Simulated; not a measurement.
# Ta_Li (+4) in a 64-atom cell of LiTaF6 (R-3)

One charge state (+4) of a antisite in LiTaF6 (R-3), run in a cell of 64 host atoms with 1 Li taken out and 1 Ta put in.

Program: an electronic-structure code. Level of theory: plane-wave PAW DFT, PBEsol; relaxation and single points of a defect supercell at fixed charge in a uniform background. Results are calculated unless marked as measured.

## (1) Set-up

The cell holds 64 atoms: 7 Li, 9 Ta and 48 F. Its edges and angles: a = 11.134 Å, b = 11.134 Å, c = 11.134 Å, α = 60.0°, β = 60.0°, γ = 60.0°. It derives from LiTaF6 (space group R-3). Nearest the centre at fractional (0.250, 0.750, 0.750): Ta25 at 0.00 Å, F29 at 2.03 Å, F30 at 2.03 Å, F27 at 2.03 Å, F31 at 2.03 Å, F32 at 2.03 Å, F28 at 2.03 Å, Ta2 at 3.94 Å. The cell carries charge +4.

Structure file:

```xyz
64
Lattice="5.5634 3.2120 9.0934 -5.5634 3.2120 9.0934 0.0000 -6.4240 9.0934" Properties=species:S:1:pos:R:3 pbc="T T T"
Li    0.0000    0.0000    6.8200
Ta    0.0000    0.0000    0.0000
F     1.4170   -0.8578    7.9924
F    -1.4514   -0.7983    7.9924
F     0.0343    1.6561    7.9924
F    -1.4170    0.8578    5.6477
F     1.4514    0.7983    5.6477
F    -0.0343   -1.6561    5.6477
Li    0.0000   -3.2120   11.3667
Ta    0.0000   -3.2120    4.5467
F     1.4170   -4.0698   12.5391
F    -1.4514   -4.0103   12.5391
F     0.0343   -1.5559   12.5391
F    -1.4170   -2.3542   10.1944
F     1.4514   -2.4137   10.1944
F    -0.0343   -4.8681   10.1944
Li   -2.7817    1.6060   11.3667
Ta   -2.7817    1.6060    4.5467
F    -1.3646    0.7482   12.5391
F    -4.2331    0.8077   12.5391
F    -2.7474    3.2621   12.5391
F    -4.1987    2.4638   10.1944
F    -1.3303    2.4043   10.1944
F    -2.8160   -0.0501   10.1944
Ta   -2.7817   -1.6060   15.9134
Ta   -2.7817   -1.6060    9.0934
F    -1.3646   -2.4638   17.0858
F    -4.2331   -2.4043   17.0858
F    -2.7474    0.0501   17.0858
F    -4.1987   -0.7482   14.7411
F    -1.3303   -0.8077   14.7411
F    -2.8160   -3.2621   14.7411
Li    2.7817    1.6060   11.3667
Ta    2.7817    1.6060    4.5467
F     4.1987    0.7482   12.5391
F     1.3303    0.8077   12.5391
F     2.8160    3.2621   12.5391
F     1.3646    2.4638   10.1944
F     4.2331    2.4043   10.1944
F     2.7474   -0.0501   10.1944
Li    2.7817   -1.6060   15.9134
Ta    2.7817   -1.6060    9.0934
F     4.1987   -2.4638   17.0858
F     1.3303   -2.4043   17.0858
F     2.8160    0.0501   17.0858
F     1.3646   -0.7482   14.7411
F     4.2331   -0.8077   14.7411
F     2.7474   -3.2621   14.7411
Li    0.0000    3.2120   15.9134
Ta    0.0000    3.2120    9.0934
F     1.4170    2.3542   17.0858
F    -1.4514    2.4137   17.0858
F     0.0343    4.8681   17.0858
F    -1.4170    4.0698   14.7411
F     1.4514    4.0103   14.7411
F    -0.0343    1.5559   14.7411
Li    0.0000    0.0000   20.4601
Ta    0.0000    0.0000   13.6401
F     1.4170   -0.8578   21.6325
F    -1.4514   -0.7983   21.6325
F     0.0343    1.6561   21.6325
F    -1.4170    0.8578   19.2878
F     1.4514    0.7983   19.2878
F    -0.0343   -1.6561   19.2878
```

Known beforehand: the electronic dielectric constant, 2.05, and the static one, 6.02, from a response run on this crystal (DFPT, PBEsol) at that run's own cell.

The cell's shortest repeat is 11.1 Å.

## (2) Relaxation, PBEsol

Each atom starts 0.05 Å or so off its site in a random direction: a symmetric start keeps its symmetry, and would miss off-centre moves and Jahn–Teller distortions. Forces are taken at one point at (¼, ¼, ¼). The cell holds 4 electrons fewer than the neutral one, with a uniform background that keeps it neutral on the whole.

A first try with fixed occupations did not converge (60 cycles in all, 44 s). This run has a Fermi–Dirac width of 0.01 eV.

The input, qp4.relax_smeared/input.yaml:

```yaml
crystal:
  lattice:
    - [2.78168827, 1.60600849, 4.54669974]
    - [-2.78168827, 1.60600849, 4.54669974]
    - [0.0, -3.21201693, 4.54669976]
  atoms:
    - { symbol: Li, position: [0.5, 0.5, 0.5] }
    - { symbol: Ta, position: [0.0, 0.0, 0.0] }
    - { symbol: F, position: [0.75164152, 0.24222291, 0.76398235] }
    - { symbol: F, position: [0.24222291, 0.76398235, 0.75164152] }
    - { symbol: F, position: [0.76398235, 0.75164152, 0.24222291] }
    - { symbol: F, position: [0.24835848, 0.75777709, 0.23601765] }
    - { symbol: F, position: [0.75777709, 0.23601765, 0.24835848] }
    - { symbol: F, position: [0.23601765, 0.24835848, 0.75777709] }
  supercell: [2, 2, 2]
  defects: [{ substitution: { at: 24, symbol: Ta } }]
total_charge: 4
basis:
  ecutwfc: 420
  xc_grid: 2
hamiltonian:
  xc: pbesol
kpoints:
  mp_grid: { grid: [1, 1, 1], shift: [0.25, 0.25, 0.25] }
scf:
  occupations: { method: fermi_dirac, width: 0.01 }
  max_iter: 60
output:
  forces: true
  charged_corrections: { epsilon: 2.05, static_epsilon: 6.02 }
relax:
  f_tol: 0.02
  max_steps: 80
  random_displacement: { amplitude: 0.05, seed: 2263 }
checkpoint:
  write: "../qp4.relax_smeared.run"
  compress: false
  write_wavefunctions: true
  write_every: 100000
```

Run with:

```
> dft run input.yaml --threads 4 --pin off --max-ram 7536MiB --backend cpu --events-out ev --progress --plain --runs-dir out
```

Numbers of over 12 decimals in the logs are rounded to 6 here.

Log:

```text
[... repeated set-up lines and file paths are left out, and long positions are rounded to six places ...]
Engine: dft, aarch64-unknown-linux-gnu
Pseudopotentials: kind: paw
Pseudopotential: Li, paw, valence charge 3, recommended cutoff 420 eV (normal), Li.paw
Pseudopotential: Ta, paw, valence charge 13, recommended cutoff 420 eV (normal), Ta.paw
Pseudopotential: F, paw, valence charge 7, recommended cutoff 420 eV (normal), F.paw
Functional definition: PBEsol
  exchange = pbesol_x
  correlation = pbesol_c
Crystal: 64 atoms, lattice volume = 974.976 Å³
Basis set: ecut = 420 eV, 19063 PW (Γ), exchange–correlation on 150×150×150 points (8 copies of the dense FFT grid, shifted against one another)
Bands: 299, of which v1, the nominal top of the filled ones, is band 235 counted from 1 (234 counted from 0)
Symmetry: 1 space group operations
k-points: 1
Non-local potential: Li, projectors of the file, l = 0: 3, l = 1: 2, l = 2: 1
Non-local potential: Ta, projectors of the file, l = 0: 3, l = 1: 2, l = 2: 2, l = 3: 1
Non-local potential: F, projectors of the file, l = 0: 2, l = 1: 2, l = 2: 1
PAW form: soft (Blöchl's): semilocal exchange-correlation on the pseudo side does not see the compensation charge
PAW frozen core: Ta, regenerated for the run's functional, and the local potential with it (the file was generated under x = pbe(κ = 0.804, μ = 0.219515), c = pbe(β = 0.066725))
PAW frozen core: F, regenerated for the run's functional, and the local potential with it (the file was generated under x = pbe(κ = 0.804, μ = 0.219515), c = pbe(β = 0.066725))
PAW one-centre angular grid: Li, 110 points (default); XC on 64 Gauss nodes
PAW one-centre angular grid: Ta, 590 points (default); XC on 64 Gauss nodes
PAW one-centre angular grid: F, 110 points (default); XC on 64 Gauss nodes
Initial density: superposition of atomic densities (neutral atoms scaled as one to the charged cell's electrons: chi_scale 0, normalization atom), corrected by the library's trained network
Initial wavefunctions: pseudopotential atomic-orbital guess
Functional: x = pbesol(κ = 0.804, μ = 0.123457), c = pbesol(β = 0.046)
SCF iter   1: F=—  HF=-128182.859692 eV  |F-HF|=—  |Δ(HF+E_count)|=         —  Δρ=2.26e-2  dr2=1.51e1  ethr=1.77e-3  ⟨swp⟩=6.0  Hψ=1007  notcnv=0  defer=37
preconditioner: auto → Resta (q_TF=auto, 2.416 Å⁻¹)  ε∞=3.4  [insulator: Δε(μ)=3.978 eV  Ē_g=15.193 eV  σ=0.010 eV  W_gap=1.00  n_scr=258 (ndim 8)  ℏωp=23.3 eV  f_vac=0.279  D(μ)=0.00/eV (n_scr^D=0)  ε∞_Penn≈3.4]
SCF iter   2: F=—  HF=-128178.523012 eV  |F-HF|=—  |Δ(HF+E_count)|=    4.34e0  Δρ=1.01e-2  dr2=2.82e0  ethr=1.77e-3  ⟨swp⟩=3.0  Hψ=573  notcnv=0  defer=59
SCF iter   3: F=—  HF=-128182.130463 eV  |F-HF|=—  |Δ(HF+E_count)|=    3.61e0  Δρ=1.00e-1  dr2=2.28e2  ethr=5.99e-4  ⟨swp⟩=3.0  Hψ=543  notcnv=0  defer=59  recentre
SCF iter   4: F=—  HF=-128178.184935 eV  |F-HF|=—  |Δ(HF+E_count)|=    3.95e0  Δρ=9.29e-3  dr2=1.91e0  ethr=5.99e-4  ⟨swp⟩=3.0  Hψ=501  notcnv=0  defer=57
SCF iter   5: F=—  HF=-128178.004060 eV  |F-HF|=—  |Δ(HF+E_count)|=   1.81e-1  Δρ=7.68e-3  dr2=1.32e0  ethr=4.06e-4  ⟨swp⟩=1.0  Hψ=344  notcnv=0  defer=59
SCF iter   6: F=—  HF=-128177.880175 eV  |F-HF|=—  |Δ(HF+E_count)|=   1.24e-1  Δρ=6.22e-3  dr2=9.12e-1  ethr=2.82e-4  ⟨swp⟩=2.0  Hψ=245  notcnv=0  defer=59
SCF iter   7: F=—  HF=-128177.844356 eV  |F-HF|=—  |Δ(HF+E_count)|=   3.58e-2  Δρ=5.07e-3  dr2=5.35e-1  ethr=1.94e-4  ⟨swp⟩=3.0  Hψ=350  notcnv=0  defer=56
SCF iter   8: F=—  HF=-128177.843795 eV  |F-HF|=—  |Δ(HF+E_count)|=   5.60e-4  Δρ=5.70e-3  dr2=8.07e-1  ethr=1.14e-4  ⟨swp⟩=1.0  Hψ=243  notcnv=0  defer=56
SCF iter   9: F=—  HF=-128177.825701 eV  |F-HF|=—  |Δ(HF+E_count)|=   1.81e-2  Δρ=1.98e-2  dr2=7.52e0  ethr=1.14e-4  ⟨swp⟩=2.0  Hψ=247  notcnv=0  defer=56  recentre
SCF iter  10: F=—  HF=-128177.807717 eV  |F-HF|=—  |Δ(HF+E_count)|=   1.80e-2  Δρ=4.48e-3  dr2=4.82e-1  ethr=1.14e-4  ⟨swp⟩=1.0  Hψ=243  notcnv=0  defer=56
SCF iter  11: F=—  HF=-128177.785182 eV  |F-HF|=—  |Δ(HF+E_count)|=   2.25e-2  Δρ=3.10e-3  dr2=1.87e-1  ethr=1.03e-4  ⟨swp⟩=1.0  Hψ=243  notcnv=0  defer=56
SCF iter  12: F=—  HF=-128178.405530 eV  |F-HF|=—  |Δ(HF+E_count)|=   6.20e-1  Δρ=7.95e-2  dr2=1.56e2  ethr=3.98e-5  ⟨swp⟩=3.0  Hψ=498  notcnv=0  defer=56  recentre
SCF iter  13: F=—  HF=-128178.161685 eV  |F-HF|=—  |Δ(HF+E_count)|=   2.44e-1  Δρ=7.06e-2  dr2=1.20e2  ethr=3.98e-5  ⟨swp⟩=2.0  Hψ=245  notcnv=0  defer=56
SCF iter  14: F=—  HF=-128178.063091 eV  |F-HF|=—  |Δ(HF+E_count)|=   9.86e-2  Δρ=6.36e-2  dr2=1.20e2  ethr=3.98e-5  ⟨swp⟩=1.0  Hψ=243  notcnv=0  defer=56
SCF iter  15: F=—  HF=-128177.807230 eV  |F-HF|=—  |Δ(HF+E_count)|=   2.56e-1  Δρ=4.52e-3  dr2=4.96e-1  ethr=3.98e-5  ⟨swp⟩=4.0  Hψ=405  notcnv=0  defer=56
SCF iter  16: F=—  HF=-128177.816717 eV  |F-HF|=—  |Δ(HF+E_count)|=   9.49e-3  Δρ=3.03e-2  dr2=2.07e1  ethr=3.98e-5  ⟨swp⟩=3.0  Hψ=357  notcnv=0  defer=56  recentre
SCF iter  17: F=—  HF=-128177.949960 eV  |F-HF|=—  |Δ(HF+E_count)|=   1.33e-1  Δρ=5.25e-2  dr2=8.13e1  ethr=3.98e-5  ⟨swp⟩=1.0  Hψ=243  notcnv=0  defer=56
SCF iter  18: F=—  HF=-128177.790995 eV  |F-HF|=—  |Δ(HF+E_count)|=   1.59e-1  Δρ=3.58e-3  dr2=3.08e-1  ethr=3.98e-5  ⟨swp⟩=3.0  Hψ=403  notcnv=0  defer=56
SCF iter  19: F=—  HF=-128177.777347 eV  |F-HF|=—  |Δ(HF+E_count)|=   1.36e-2  Δρ=3.05e-3  dr2=1.98e-1  ethr=3.98e-5  ⟨swp⟩=1.0  Hψ=344  notcnv=0  defer=56
SCF iter  20: F=—  HF=-128177.768161 eV  |F-HF|=—  |Δ(HF+E_count)|=   9.19e-3  Δρ=3.18e-3  dr2=1.46e-1  ethr=3.98e-5  ⟨swp⟩=1.0  Hψ=243  notcnv=0  defer=56
SCF iter  21: F=—  HF=-128177.770438 eV  |F-HF|=—  |Δ(HF+E_count)|=   2.28e-3  Δρ=2.66e-3  dr2=1.39e-1  ethr=3.11e-5  ⟨swp⟩=1.0  Hψ=243  notcnv=0  defer=56
SCF iter  22: F=—  HF=-128177.764149 eV  |F-HF|=—  |Δ(HF+E_count)|=   6.29e-3  Δρ=2.08e-3  dr2=1.01e-1  ethr=2.96e-5  ⟨swp⟩=1.0  Hψ=243  notcnv=0  defer=56
SCF iter  23: F=—  HF=-128177.760409 eV  |F-HF|=—  |Δ(HF+E_count)|=   3.74e-3  Δρ=1.24e-3  dr2=1.15e-2  ethr=2.16e-5  ⟨swp⟩=1.0  Hψ=243  notcnv=0  defer=56
SCF iter  24: F=—  HF=-128177.764723 eV  |F-HF|=—  |Δ(HF+E_count)|=   4.31e-3  Δρ=2.84e-3  dr2=2.12e-1  ethr=2.45e-6  ⟨swp⟩=2.0  Hψ=390  notcnv=0  defer=56  recentre
SCF iter  25: F=—  HF=-128177.762420 eV  |F-HF|=—  |Δ(HF+E_count)|=   2.30e-3  Δρ=2.85e-3  dr2=2.14e-1  ethr=2.45e-6  ⟨swp⟩=2.0  Hψ=248  notcnv=0  defer=56
SCF iter  26: F=—  HF=-128177.766107 eV  |F-HF|=—  |Δ(HF+E_count)|=   3.69e-3  Δρ=8.44e-3  dr2=1.42e0  ethr=2.45e-6  ⟨swp⟩=2.0  Hψ=346  notcnv=0  defer=56  recentre
SCF iter  27: F=—  HF=-128177.760998 eV  |F-HF|=—  |Δ(HF+E_count)|=   5.11e-3  Δρ=1.81e-3  dr2=8.09e-2  ethr=2.45e-6  ⟨swp⟩=2.0  Hψ=388  notcnv=0  defer=56
[...]
SCF iter  36: F=—  HF=-128177.759469 eV  |F-HF|=—  |Δ(HF+E_count)|=   1.24e-4  Δρ=6.75e-4  dr2=8.46e-3  ethr=2.45e-6  ⟨swp⟩=1.0  Hψ=243  notcnv=0  defer=56
SCF iter  37: F=—  HF=-128177.760601 eV  |F-HF|=—  |Δ(HF+E_count)|=   1.13e-3  Δρ=1.39e-4  dr2=1.09e-4  ethr=1.80e-6  ⟨swp⟩=1.0  Hψ=243  notcnv=0  defer=56
SCF iter  38: F=—  HF=-128177.760618 eV  |F-HF|=—  |Δ(HF+E_count)|=   1.70e-5  Δρ=3.27e-4  dr2=2.17e-3  ethr=2.32e-8  ⟨swp⟩=2.0  Hψ=387  notcnv=0  defer=56
SCF iter  39: F=—  HF=-128177.760623 eV  |F-HF|=—  |Δ(HF+E_count)|=   5.31e-6  Δρ=3.33e-4  dr2=1.63e-3  ethr=2.32e-8  ⟨swp⟩=1.0  Hψ=243  notcnv=0  defer=56
SCF iter  40: F=—  HF=-128177.760602 eV  |F-HF|=—  |Δ(HF+E_count)|=   2.15e-5  Δρ=1.58e-4  dr2=4.76e-4  ethr=2.32e-8  ⟨swp⟩=1.0  Hψ=243  notcnv=0  defer=56
SCF iter  41: F=-128177.760589 eV  HF=-128177.760596 eV  |F-HF|=7.54e-6  |Δ(HF+E_count)|=   5.52e-6  Δρ=2.62e-5  dr2=8.47e-6  ethr=2.13e-9  ⟨swp⟩=2.0  Hψ=774  notcnv=0
SCF 1 converged in 41 iterations: F = -128177.760589 eV  dr2 = 8.47e-6
  greatest PAW one-centre occupation: 1.000 electrons in one spin orbital (limit 2), on the Ta atom at site 25 (counted from 0), in its partial waves of l = 0
relax step   1: F+E_penalty+E_count = -128177.76058891 eV  Δ(F+E_penalty+E_count) = +0.000e0 eV  max|allowed force component| = 8.749e0 eV/Å  Δτ_max = 0.0000 Å  (41 SCF iters, dr2 threshold 1.00e-5 eV, accepted)
[... the SCF cycles and remarks between the steps are left out from here to the last step ...]
relax step   2: F+E_penalty+E_count = -128184.30075554 eV  Δ(F+E_penalty+E_count) = -6.540e0 eV  max|allowed force component| = 3.122e0 eV/Å  Δτ_max = 0.1282 Å  (7 SCF iters, dr2 threshold 1.00e-4 eV, accepted)
relax step   3: F+E_penalty+E_count = -128185.77760647 eV  Δ(F+E_penalty+E_count) = -1.477e0 eV  max|allowed force component| = 1.065e0 eV/Å  Δτ_max = 0.2000 Å  (8 SCF iters, dr2 threshold 1.00e-4 eV, accepted)
relax step   4: F+E_penalty+E_count = -128186.05574485 eV  Δ(F+E_penalty+E_count) = -2.781e-1 eV  max|allowed force component| = 1.830e-1 eV/Å  Δτ_max = 0.2000 Å  (6 SCF iters, dr2 threshold 1.00e-4 eV, accepted)
relax step   5: F+E_penalty+E_count = -128186.13114989 eV  Δ(F+E_penalty+E_count) = -7.541e-2 eV  max|allowed force component| = 7.166e-2 eV/Å  Δτ_max = 0.1200 Å  (7 SCF iters, dr2 threshold 2.09e-6 eV, accepted)
relax step   6: F+E_penalty+E_count = -128186.21528418 eV  Δ(F+E_penalty+E_count) = -8.413e-2 eV  max|allowed force component| = 2.541e-1 eV/Å  Δτ_max = 0.1953 Å  (10 SCF iters, accepted)
relax step   7: F+E_penalty+E_count = -128186.22710833 eV  Δ(F+E_penalty+E_count) = -1.182e-2 eV  max|allowed force component| = 2.836e-1 eV/Å  Δτ_max = 0.1215 Å  (7 SCF iters, dr2 threshold 9.90e-6 eV, accepted)
relax step   8: F+E_penalty+E_count = -128186.25809885 eV  Δ(F+E_penalty+E_count) = -3.099e-2 eV  max|allowed force component| = 1.631e-2 eV/Å  Δτ_max = 0.0695 Å  (5 SCF iters, dr2 threshold 8.04e-5 eV, accepted)
iter 1 solved again at ethr=3.78e-9 eV; its pass at ethr=3.10e-3 eV (dr2=1.78e-5 eV) is discarded
SCF iter   1: F=—  HF=-128186.258337 eV  |F-HF|=—  |Δ(HF+E_count)|=         —  Δρ=4.53e-5  dr2=1.78e-5  ethr=3.78e-9  ⟨swp⟩=1.0  Hψ=830  notcnv=0  defer=55
SCF iter   2: F=—  HF=-128186.258104 eV  |F-HF|=—  |Δ(HF+E_count)|=   2.33e-4  Δρ=1.90e-5  dr2=5.37e-6  ethr=3.78e-9  ⟨swp⟩=2.0  Hψ=458  notcnv=0  defer=55
SCF iter   3: F=—  HF=-128186.258105 eV  |F-HF|=—  |Δ(HF+E_count)|=   9.24e-7  Δρ=1.09e-5  dr2=2.40e-6  ethr=1.14e-9  ⟨swp⟩=2.0  Hψ=364  notcnv=0  defer=55
SCF iter   4: F=—  HF=-128186.258106 eV  |F-HF|=—  |Δ(HF+E_count)|=   7.95e-7  Δρ=3.76e-6  dr2=1.12e-7  ethr=5.10e-10  ⟨swp⟩=2.0  Hψ=470  notcnv=0  defer=55
SCF iter   5: F=-128186.258106 eV  HF=-128186.258106 eV  |F-HF|=1.11e-8  |Δ(HF+E_count)|=  9.75e-10  Δρ=2.17e-6  dr2=3.48e-8  ethr=2.13e-11  ⟨swp⟩=4.0  Hψ=826  notcnv=0
SCF 9 converged in 5 iterations: F = -128186.258106 eV  dr2 = 3.48e-8
relax step   9: F+E_penalty+E_count = -128186.25810614 eV  Δ(F+E_penalty+E_count) = -7.285e-6 eV  max|allowed force component| = 1.665e-2 eV/Å  Δτ_max = 0.0000 Å  (5 SCF iters, accepted)
NSCF: frozen V_eff on 1 k-points
the band table was solved once a step of the walk had ended and its energy, with any forces and stress, was formed, with the checks that follow a solve (1158 applications of the Hamiltonian). They found nothing against the state; [...]
SCF converged after 5 iterations
Free energy (F): -128186.258106 eV
Harris-Foulkes:  -128186.258106 eV  (|F-HF|=1.11e-8)
Internal energy: -128186.258106 eV  (E = F + TS)
E sigma→0 (E₀):  -128186.258106 eV
Fermi energy:    1.967488 eV
--- Per-component energies (eV) ---
  E_band       = -6255.544072
  E_kinetic    = 13211.626082
  E_local      = -48441.702235  (includes V_loc(G=0)·N_el)
  E_nonlocal   = 3451.921542
  E_hartree    = 18247.069344
  E_xc         = -5730.708267
  E_vxc        = -6703.122907  (∫ρ·V_xc dr)
  E_paw        = -83878.229944  (= ΣΔE_a)
  E_vpaw       = -4268.505037  (= ΣTr[D̂ρ^β])
  E_aug_tail   = 0.099454  (compensation charges beyond the density's cutoff)
  E_ewald      = -25050.294148
  E_core_change = 3.960065  (= ΣΔE_core)
  E_smearing   = -0.000000  (= −TS)
  E_closure    = 0.000000  (closes the sum)
  E_deformation_potential = 40.686009  (in the stress; not in F)
  Σ components = -128186.258106   (vs F -128186.258106, Δ=0.00e0)
--- Forces (eV/Å), atoms counted from 1 ---
  atom   1  Li     0.00182074    -0.00199643    -0.00133324
  atom   2  Ta    -0.00872321     0.00311918     0.01118161
  [... 22 atoms left out ...]
  atom  25  Ta     0.00313141     0.00386201    -0.00012996
  [... 1 atom left out ...]
  atom  27  F     -0.00824590    -0.00090118    -0.00417801
  atom  28  F     -0.00162181     0.00269566    -0.00444093
  atom  29  F     -0.00103361    -0.00611608    -0.00555341
  atom  30  F      0.01664615    -0.00306605     0.00678254
  atom  31  F     -0.00419321    -0.00701465     0.00658790
  atom  32  F     -0.00688343     0.00208759    -0.00209493
  [... 9 atoms left out ...]
  atom  42  Ta    -0.00197297     0.00951843     0.00660162
  [... 7 atoms left out ...]
  atom  50  Ta     0.00579057    -0.00291254     0.00737399
  [... 14 atoms left out ...]
  max |Σ_I F_I| component: 6.19e-5 eV/Å
--- Charged-cell corrections in eV (Makov–Payne, q = +4.000 e, ε = 6.020) ---
  F (periodic)     = -128186.258106  (uncorrected; the corrections below are reported, never added to it)
  E_corr1          = +5.573828  (monopole, q²α_M/2εL)
  F Makov-Payne    = -128180.684278  (F + E_corr1; no measured alignment; for a localised charge, not one spread in a band: unchecked)
  no potential alignment in this run, which stands beside a crystal: run the host's input off dft write-host-input, and read the two finished runs by dft place-levels (neither reads a slab, a wire or a sheet, whose cell leaves a vacuum)
--- Band table (eV) ---
  k-point 0: bands = ["-68.8162", "-67.0782", "-67.0780", "-67.0779", [... 291 left out ...] "11.8407", "11.8810", "11.8869", "12.1736"]
--- Relaxed structure (9 steps of the walk, 9 accepted, 0 SCFs on fresh bases) ---
  F+E_penalty+E_count = -128186.25810614 eV   max|allowed force component| = 1.665e-2 eV/Å
  atoms:
    - { symbol: Li, position: [0.250057, 0.250349, 0.250322] }
    - { symbol: Ta, position: [-0.012214, 0.005019, 0.018219] }
    [... 22 atoms left out ...]
    - { symbol: Ta, position: [0.250115, 0.749993, 0.749832] }
    [... 1 atom left out ...]
    - { symbol: F, position: [0.343457, 0.630169, 0.896795] }
    - { symbol: F, position: [0.134017, 0.897405, 0.842335] }
    - { symbol: F, position: [0.399344, 0.840372, 0.630874] }
    - { symbol: F, position: [0.156941, 0.870249, 0.602917] }
    - { symbol: F, position: [0.366687, 0.602492, 0.657359] }
    - { symbol: F, position: [0.101830, 0.658651, 0.869619] }
    [... 9 atoms left out ...]
    - { symbol: Ta, position: [0.505078, 0.017831, 0.488855] }
    [... 7 atoms left out ...]
    - { symbol: Ta, position: [0.517899, 0.488544, 0.005170] }
    [... 14 atoms left out ...]
```

The job ended after 2.2 min (4 threads of Arm Neoverse V2, shared host; peak memory 1.9 GiB; 8.2 min of CPU time).

Step by step:

```tsv
step	energy less that of the first step (eV)	largest force component (eV/Å)
1	0.0000	8.7486
2	-6.5402	3.1216
3	-8.0170	1.0653
4	-8.2952	0.1830
5	-8.3706	0.0717
6	-8.4547	0.2541
7	-8.4665	0.2836
8	-8.4975	0.0163
9	-8.4975	0.0166
```

The atoms that moved most (Å, from the sites as typed, ahead of the random displacement, the mean shift of all atoms taken out):

```tsv
atom	dx	dy	dz	length
F40	-0.451	0.071	0.037	0.458
F37	0.442	-0.076	-0.048	0.451
F39	0.119	-0.425	-0.005	0.441
F36	-0.120	0.420	-0.009	0.437
F35	-0.278	-0.318	-0.052	0.426
F38	0.274	0.322	0.042	0.425
F53	0.233	0.213	-0.199	0.373
F3	0.076	-0.297	-0.194	0.363
```

The largest force component ends at 0.0166 eV/Å, within the tolerance of 0.02 eV/Å. The energy fell by 8.50 eV, counted from the randomly displaced start.

Neighbours of Ta25 at the end:

```tsv
atom	distance (Å)
F32	1.912
F30	1.913
F28	1.913
F31	1.914
F29	1.914
F27	1.915
F53	3.998
F56	4.003
F3	4.004
F15	4.020
F6	4.021
F12	4.025
F44	4.035
F61	4.040
F47	4.040
F64	4.047
```

(Continued in part 2 of 2.)

[Logs are printed without paths, hosts, clocks, repeated set-up lines and the standing remarks that a program may print on its own settings, such as how far it seeks lower states.]

[Hosts, paths, dates, database ids (printed as entryN), source tags and the programs' standing remarks are cut or masked in the printed files.]

[A defect's name tells the site on which it was built; relaxed atoms can leave that site.]

[For some hosts the program warned that the k-mesh of the response run may be too coarse for force constants and the static dielectric constant; such warnings are not shown here.]
